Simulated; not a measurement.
# Quasi-harmonic thermodynamics of TePb (Fm-3m)

Wanted: α(T), C_P(T) and B(T) of TePb in the quasi-harmonic approximation.

Main program and level: unnamed code; DFT RPBE, scalar-relativistic, plane waves, PAW.

Report form: the programs' logs are mostly left out.

In doubt: the program warns that the response may not be converged on this k-mesh (step 8), which bears on the force constants and all frequencies.

**1. Set-up**

The structure is cubic, space group Fm-3m (No. 225). The conventional cell has a = 6.462 Å, b = 6.462 Å, c = 6.462 Å, α = 90.00°, β = 90.00°, γ = 90.00°. Nearest to Te lie 6 Pb at 3.23 Å. Pb has 6 Te at 3.23 Å nearest. Farther neighbours and most contacts between anions are not listed.

**2. A first coarse run**

A cheap single point shows whether the cell is a metal or an insulator and how far it is from rest; that sets the k-mesh and the occupations of what follows.

input.yaml reads:

```yaml
crystal:
  lattice:
    - [0.0, 3.231, 3.231]
    - [3.231, 0.0, 3.231]
    - [3.231, 3.231, 0.0]
  atoms:
    - { symbol: Te, position: [0.5, 0.5, 0.5] }
    - { symbol: Pb, position: [0.0, 0.0, 0.0] }
kpoints:
  mp_grid: { grid: [6, 6, 6] }
hamiltonian:
  xc: rpbe
scf:
  occupations: { method: gaussian, width: 0.1 }
output:
  forces: true
  stress: true
  eigenvalues: true
```

Command:

```sh
$ dft run input.yaml --threads 2 --pin off --max-ram 5120MiB --backend cpu --events-out ev --progress --plain --runs-dir out
```

It took 1.4 s on 2 threads of Arm Neoverse V1, shared host; peak memory 0.32 GiB.

This step gave:

- pressure: 3.672 GPa
- gap on the k-mesh: 0.7943 eV
- volume per atom: 33.73 Å³

The start is under 3.7 GPa at this level and looks like an insulator or semiconductor on this mesh.

**3. Relaxation**

Phonons are second derivatives about a minimum, so cell and atoms are relaxed first, inside the symmetry of the start.

input.yaml, the sections that differ from step 2:

```yaml
kpoints:
  mp_grid: { grid: [8, 8, 8] }
scf:
  occupations: { method: gaussian, width: 0.02 }
output:
  forces: true
  stress: true
  eigenvalues: true
  write_density: true
  write_potential: true
  elf: true
  volumetric_format: npy
relax:
  adjacent_minimum: "off"
  f_tol: 0.005
  max_steps: 80
  cell: { stress_tol: 0.05 }
# crystal, hamiltonian: as in step 2
```

Run time: 7.3 s. Hardware: 2 threads; peak memory 0.38 GiB.

Relaxation path:

```tsv
step	energy less that of the first step (eV)	largest force component (eV/Å)	pressure (GPa)	volume (Å³)
1	0.0000	0.0000	3.66	67.46
2	-0.0619	0.0000	-0.62	75.12
3	-0.0648	0.0000	-0.09	73.91
4	-0.0649	0.0000	0.00	73.69
5*	-0.0656	0.0000	0.00	73.69
```

Relaxation steps marked * repeat the geometry before them on a plane-wave basis chosen anew for their cell, so energy and pressure can jump there.

Forces are held to the 48 operations that the run works with; a distortion that breaks them can't arise in this run.

```tsv
conventional cell, symmetrised	before	after	change
a (Å)	6.462	6.655	+3.0 %
b (Å)	6.462	6.655	+3.0 %
c (Å)	6.462	6.655	+3.0 %
volume (Å³/atom)	33.73	36.85	+9.2 %
```

Final coordinates:

```xyz
2
Lattice="0.0000 3.3276 3.3276 3.3276 0.0000 3.3276 3.3276 3.3276 0.0000" Properties=species:S:1:pos:R:3 pbc="T T T"
Te    3.3276    3.3276    3.3276
Pb    0.0000    0.0000    0.0000
```

Numbers from this step:

```yaml
pressure: -7.06e-4 GPa
gap_on_the_k_mesh: 0.9655 eV
volume_per_atom: 36.85 Å³
```

Valence density in the ac plane of the conventional cell at fractional y = 0.000, with atoms of Te and Pb within 0.2 Å of it. It is the smooth field of the valence electrons, not physical close to the nuclei.

Values in e/Å³, 10 rows by 16 columns, each cell a mean:
```
 5  3  1  0  0  0  1  6  8  3  1  0  0  0  2  4
 1  0  0  0  0  0  0  0  1  0  0  0  0  0  0  1
 0  0  0  0  0  0  0  0  0  0  0  0  0  0  0  0
 1  1  0  0  0  0  0  1  1  1  0  0  0  0  0  1
11  4  1  0  0  0  2  6  7  3  1  0  0  0  2  9
 8  3  1  0  0  0  2  4  5  3  1  0  0  0  1  6
 1  0  0  0  0  0  0  1  1  0  0  0  0  0  0  0
 0  0  0  0  0  0  0  0  0  0  0  0  0  0  0  0
 1  1  0  0  0  0  0  1  1  1  0  0  0  0  0  1
 7  3  1  0  0  0  2  9 11  4  1  0  0  0  2  6
```
Columns run along a (6.7 Å), rows up along c (6.7 Å), edges of the conventional cell, whose origin can differ from the input's. Atoms in or near the plane, at fractional coordinates: Te at (0.50, 0.00), Te at (0.00, 0.50), Pb at (0.00, 0.00), Pb at (0.50, 0.50).

ELF in the ac plane of the conventional cell at fractional y = 0.000, with atoms of Te and Pb within 0.2 Å of it. It is the smooth field of the valence electrons, not physical close to the nuclei.

Ten even steps from '_' (0.01) to '@' (0.65), each cell a mean:
```
__::**++==##@@**::____==%%@@++==++==__
--++**==--##@@%%++====##@@@@==--++**==
**++==--::++@@@@%%%%%%@@@@##--::==++++
==----....::**%%@@@@@@@@##==....::--==
++++==::....::==++++++==--..__..--==++
@@@@%%++::....----====--::....==##@@@@
%%%%@@@@++::--==++**++++--::--##@@@@%%
==**%%@@**--==**++====**++--==@@@@##==
__::##@@##==++**::__..==++==++@@%%==__
....**@@##==++++..____==**==++@@%%==__
..==##@@##--==**--..::++++--++@@%%++::
**##@@@@**::--++**++****==--==%%@@%%**
@@@@@@##--..::--==++++==--..::**@@@@@@
%%##**--..__..::--====--::....::++####
==--::..__..--**######**++::....::--==
++==--::..--##@@@@@@@@@@@@++::..--==++
++**++--::**@@@@##**##%%@@%%==--==****
..==**==--##@@##==..::**%%@@++--++++::
__..++++==%%@@**....__==%%@@++==**--__
```
Columns run along a (6.7 Å), rows up along c (6.7 Å), edges of the conventional cell, whose origin can differ from the input's. Atoms in or near the plane, at fractional coordinates: Te at (0.50, 0.00), Te at (0.00, 0.50), Pb at (0.00, 0.00), Pb at (0.50, 0.50).

Electrostatic potential energy in the ac plane of the conventional cell at fractional y = 0.000, with atoms of Te and Pb within 0.2 Å of it. With pseudopotentials it is smooth inside the atoms' cores, unlike the true potential.

Values in eV, 10 rows by 16 columns, each cell a mean:
```
-27 -31  -8   7   9   2  -6  17  22   2  -4   8   8   1 -25 -30
 -7   0   7  10  11   9   4  -2  -3   1   8  10  10   8   3  -5
  8   9  10  11  11  11   9   8   8   9  10  11  11  11   9   8
 -5  -3   6  10  10   7  -3 -15 -17  -9   4   9  10   8   0  -5
 31   9  -6   7   8  -1 -29 -27 -23 -32 -12   6   8   0  -4  26
 22   2  -4   8   8   1 -25 -30 -27 -31  -8   7   9   2  -6  17
 -3   1   8  10  10   8   3  -5  -7   0   7  10  11   9   4  -2
  8   9  10  11  11  11   9   8   8   9  10  11  11  11   9   8
-17  -9   4   9  10   8   0  -5  -5  -3   6  10  10   7  -3 -15
-23 -32 -12   6   8   0  -4  26  31   9  -6   7   8  -1 -29 -27
```
Columns run along a (6.7 Å; values clipped at the 3rd and 97th percentile), rows up along c (6.7 Å), edges of the conventional cell, whose origin can differ from the input's. Atoms in or near the plane, at fractional coordinates: Te at (0.50, 0.00), Te at (0.00, 0.50), Pb at (0.00, 0.00), Pb at (0.50, 0.50).

The relaxation ends with a pressure of 0.00 GPa.

**4. A second relaxation**

The relaxation is run once more from where the first one ended, as the script does after a large change of volume or of the gap, with mesh and occupations reviewed.

input.yaml, the sections that differ from step 3:

```yaml
crystal:
  lattice:
    - [0.0, 3.3275888524, 3.3275888524]
    - [3.3275888524, 0.0, 3.3275888524]
    - [3.3275888524, 3.3275888524, 0.0]
  atoms:
    - { symbol: Te, position: [0.5, 0.5, 0.5] }
    - { symbol: Pb, position: [0.0, 0.0, 0.0] }
output:
  forces: true
  stress: true
  eigenvalues: true
# kpoints, hamiltonian, scf, relax: as in step 3
```

Elapsed: 3.9 s, on 2 threads; peak memory 0.37 GiB; 6.9 s of CPU time.

Little changed from the start: no atom moved by 0.005 Å and no cell edge by 0.1 %.

This step gave:

* pressure: -6.98e-4 GPa

**5. Tight relaxation**

The relaxation is repeated with tighter thresholds on force and stress, since phonons are sensitive to what is left; a change of mesh or smearing in the input moves the cell too.

input.yaml, the sections that differ from step 4:

```yaml
scf:
  occupations: { method: fixed }
relax:
  adjacent_minimum: "off"
  f_tol: 0.001
  max_steps: 60
  cell: { stress_tol: 0.01 }
# crystal, kpoints, hamiltonian, output: as in step 4
```

Elapsed: 3.3 s, on 2 threads; peak memory 0.37 GiB.

Little changed from the start: no atom moved by 0.005 Å and no cell edge by 0.1 %.

This step gave:

| Property | Result |
| --- | --- |
| pressure | -7.01e-4 GPa |

The residual pressure is -7.0e-4 GPa, small enough for phonons.

**6. An input with a fault**

This input was changed on purpose, to see how the program answers.

input.yaml, the sections that differ from step 5:

```yaml
scf:
  occupations: { method: fixed }
  max_iter: 100
output:
  eigenvalues: true
phonons:
  method: dfpt
  qmesh: [4, 4, 4]
  amplitude: 0.01
  thermal_expansion: {}
# crystal, kpoints, hamiltonian: as in step 5
# relax: removed
```

Run time: 0.01 s. Hardware: 2 threads; peak memory 0.05 GiB.

The program refused the input before any cycle.

The program's message: “Error: invalid value for `phonons.amplitude`: set with method: dfpt — a finite-displacement knob (the displacement step); dfpt computes the analytic response in the run's own cell, with no displaced g …”

The fault put into the input: a displacement amplitude under linear response.

**7. Phonons on strained cells**

The study relaxes the crystal at several strains, solves the phonons on some of them and minimises the free energy at each temperature (static energy, vibrations, the electrons in a metal, and PV under a set pressure); the q-mesh sets how far the force constants reach.

input.yaml, as its differences from that of step 6:

```diff
@@ -14,3 +14,2 @@
   occupations: { method: fixed }
-  max_iter: 100
 output:
@@ -19,4 +18,4 @@
   method: dfpt
-  qmesh: [4, 4, 4]
-  amplitude: 0.01
+  qmesh: [2, 2, 2]
+  temperatures: { t_max: 800.0, t_step: 50 }
   thermal_expansion: {}
```

Elapsed: 3.7 min, on 2 threads; peak memory 1.2 GiB.

The run ended with an error.

The program's message: “vibrations stand at or below zero in cell 4 (0.375 modes a cell, the lowest at -21.9 cm⁻¹): the crystal is at no minimum there, or its k-points are too few: type the crystal that it becomes, another p …”

**8. Phonons of the refused cell**

The study refused this cell, so its phonons are run alone to see which modes are imaginary.

input.yaml, the sections that differ from step 7:

```yaml
phonons:
  method: dfpt
  dielectric: true
  rigid_motions: translations
  qmesh: [2, 2, 2]
  temperatures: { t_max: 1000, t_step: 50 }
  qpath:
    path:
      - [[0.0, 0.0, 0.0], [0.5, 0.0, 0.5], [0.625, 0.25, 0.625]]
      - [[0.375, 0.375, 0.75], [0.0, 0.0, 0.0], [0.5, 0.5, 0.5], [0.5, 0.25, 0.75], [0.5, 0.0, 0.5]]
    npoints: 10
# crystal, kpoints, hamiltonian, scf, output: as in step 7
```

Wall time 2.2 min (2 threads); peak memory 1 GiB; 4.3 min of CPU time.

Numbers from this step:

| Item | Value |
| --- | --- |
| Γ frequencies | -21.77, -21.77, -21.77, 0, 0, 0 cm⁻¹ (negative: imaginary) |
| lowest frequency on the path | -21.77 cm⁻¹ |
| point group | m-3m |
| highest frequency | 104 cm⁻¹ |

ε∞:

```
23.92  0.00  0.00
 0.00 23.92  0.00
 0.00  0.00 23.92
```

Born charge (rows field, columns displacement) (e), principal values of the symmetric part by kind of site:

```tsv
atom	atoms with these values	low	middle	high	mean
Te1	1	-5.65	-5.65	-5.65	-5.65
Pb2	1	5.65	5.65	5.65	5.65
```

In full for Pb2:

```
5.65 0.00 0.00
0.00 5.65 0.00
0.00 0.00 5.65
```

LO-TO term included. Phonon branches along the path, in cm⁻¹:

```tsv
point	branch 1	branch 2	branch 3	branch 4	branch 5	branch 6
Γ	-22	-22	0	0	0	104
halfway	34	34	46	53	53	91
X	17	17	24	49	49	61
halfway	21	29	29	54	55	64
U	27	38	47	65	68	70
jump to K	27	38	47	65	68	70
halfway	29	43	58	64	66	99
Γ	-22	-22	0	0	0	104
halfway	32	32	54	59	59	103
L	48	48	84	84	84	98
halfway	38	43	67	76	78	84
W	37	37	40	67	68	68
halfway	28	31	32	58	58	66
X	17	17	24	49	49	61
```

Tetrahedra on 16 16 16, mean over bins of 1 cm⁻¹. Phonon density of states against wavenumber; read off at these points:

```tsv
wavenumber (cm⁻¹)	phonon density of states (1/cm⁻¹/cell)
-20.00	1.2e-4
-17.50	5.9e-4
-15.00	6.1e-4
-12.50	4.3e-4
-10.00	4.6e-4
-7.50	5.2e-4
-5.00	5.9e-4
-2.50	6.7e-4
0.00	7.6e-4
2.50	8.6e-4
5.00	0.001
7.50	0.00117
10.00	0.00173
12.50	0.00253
15.00	0.00391
17.50	0.00544
20.00	0.0110
22.50	0.0183
25.00	0.0296
27.50	0.0471
30.00	0.0806
32.50	0.164
35.00	0.108
37.50	0.105
40.00	0.104
42.50	0.105
45.00	0.112
47.50	0.0419
50.00	0.0404
52.50	0.0508
55.00	0.0642
57.50	0.0759
60.00	0.0836
62.50	0.0955
65.00	0.0998
67.50	0.116
70.00	0.134
72.50	0.134
73.50	0.138
75.00	0.122
77.50	0.0846
80.00	0.0645
82.50	0.0459
85.00	0.0260
87.50	0.0267
90.00	0.0282
92.50	0.0298
95.00	0.0320
97.50	0.0330
100.00	0.0294
102.50	0.0288
```

No LO-TO term. Modes at Γ, with each element's share of the kinetic energy (negative means imaginary):

```tsv
mode	frequency (cm⁻¹)	symmetry	Te %	Pb %
1	-21.8	T1u	62	38
2	-21.8	T1u	62	38
3	-21.8	T1u	62	38
4	0.0	T1u	38	62
5	0.0	T1u	38	62
6	0.0	T1u	38	62
```

Displacements in mode 3 (-21.8 cm⁻¹), the largest set to 1:
```
Te1  1.00  0.19  0.06
Pb2 -0.62 -0.12 -0.04
```

Phonopy on the run's constants, 15x15x15 mesh, Gaussian sigma 2.0 cm⁻¹. The modes by wavenumber; read off at these points; values in 1/cm⁻¹/cell:

```tsv
wavenumber (cm⁻¹)	Pb	Te
-30.0	0	0
-25.0	2.2e-5	2.7e-5
-20.0	1.7e-4	1.6e-4
-15.0	6.5e-4	4.0e-4
-10.0	8.1e-4	2.7e-4
-5.0	2.8e-5	1.0e-5
0.0	1.1e-4	6.9e-5
5.0	2.9e-5	1.0e-5
10.0	0.00231	3.8e-4
15.0	0.00488	0.00146
20.0	0.00946	5.2e-4
25.0	0.0316	0.00225
30.0	0.0847	0.00455
33.8	0.121	0.00334
35.0	0.111	0.00322
40.0	0.0997	0.00790
45.0	0.0872	0.00899
50.0	0.0304	0.0182
55.0	0.0266	0.0362
60.0	0.0282	0.0545
65.0	0.0262	0.0772
70.0	0.0160	0.111
72.2	0.0149	0.117
75.0	0.0105	0.103
80.0	0.00670	0.0596
85.0	0.00296	0.0305
90.0	0.00347	0.0247
95.0	0.00553	0.0257
100.0	0.00802	0.0215
105.0	0.00299	0.00580
110.0	1.6e-5	2.8e-5
115.0	0	0
```

The lowest solved frequency is -21.8 cm⁻¹, so the cell is unstable here and gives no valid free energy.

**9. Results**

- lowest frequency at the solved wavevectors: -21.8 cm⁻¹

In words: With imaginary harmonic modes at the relaxed cell the quasi-harmonic free energy is undefined, so no expansion is obtained for this phase at this level. The softest solved mode is 22i cm⁻¹ at q = (0, 0, 0), and 1 of 3 solved wavevectors carry a mode beyond 8i cm⁻¹. The starting cell comes from a crystallographic database, so the instability may belong to the level of theory or to the 0 K harmonic picture and not to the crystal; this functional changes the volume by +9 % against that cell. The log warns that the k-mesh is coarse for the response calculation and asks for a check on a denser one. The PAW files were made for PBE and are used here under another functional, for which the program regenerates the frozen cores. The cell of these runs is 9 % larger in volume than the database cell; frequencies and all that rests on them shift with it.

[Logs are printed without paths, hosts, clocks, repeated set-up lines and the standing remarks that a program may print on its own settings, such as how far it seeks lower states.]

[Hosts, paths, dates, database ids (printed as entryN), source tags and the programs' standing remarks are cut or masked in the printed files.]

[A step with changed settings may run another functional than the one named; its input shows which.]

[Pressures of single members of a volume series are the stress at the run's cutoff; with an incomplete basis they can lie off −dE/dV of the same runs, and they are not shown converged.]
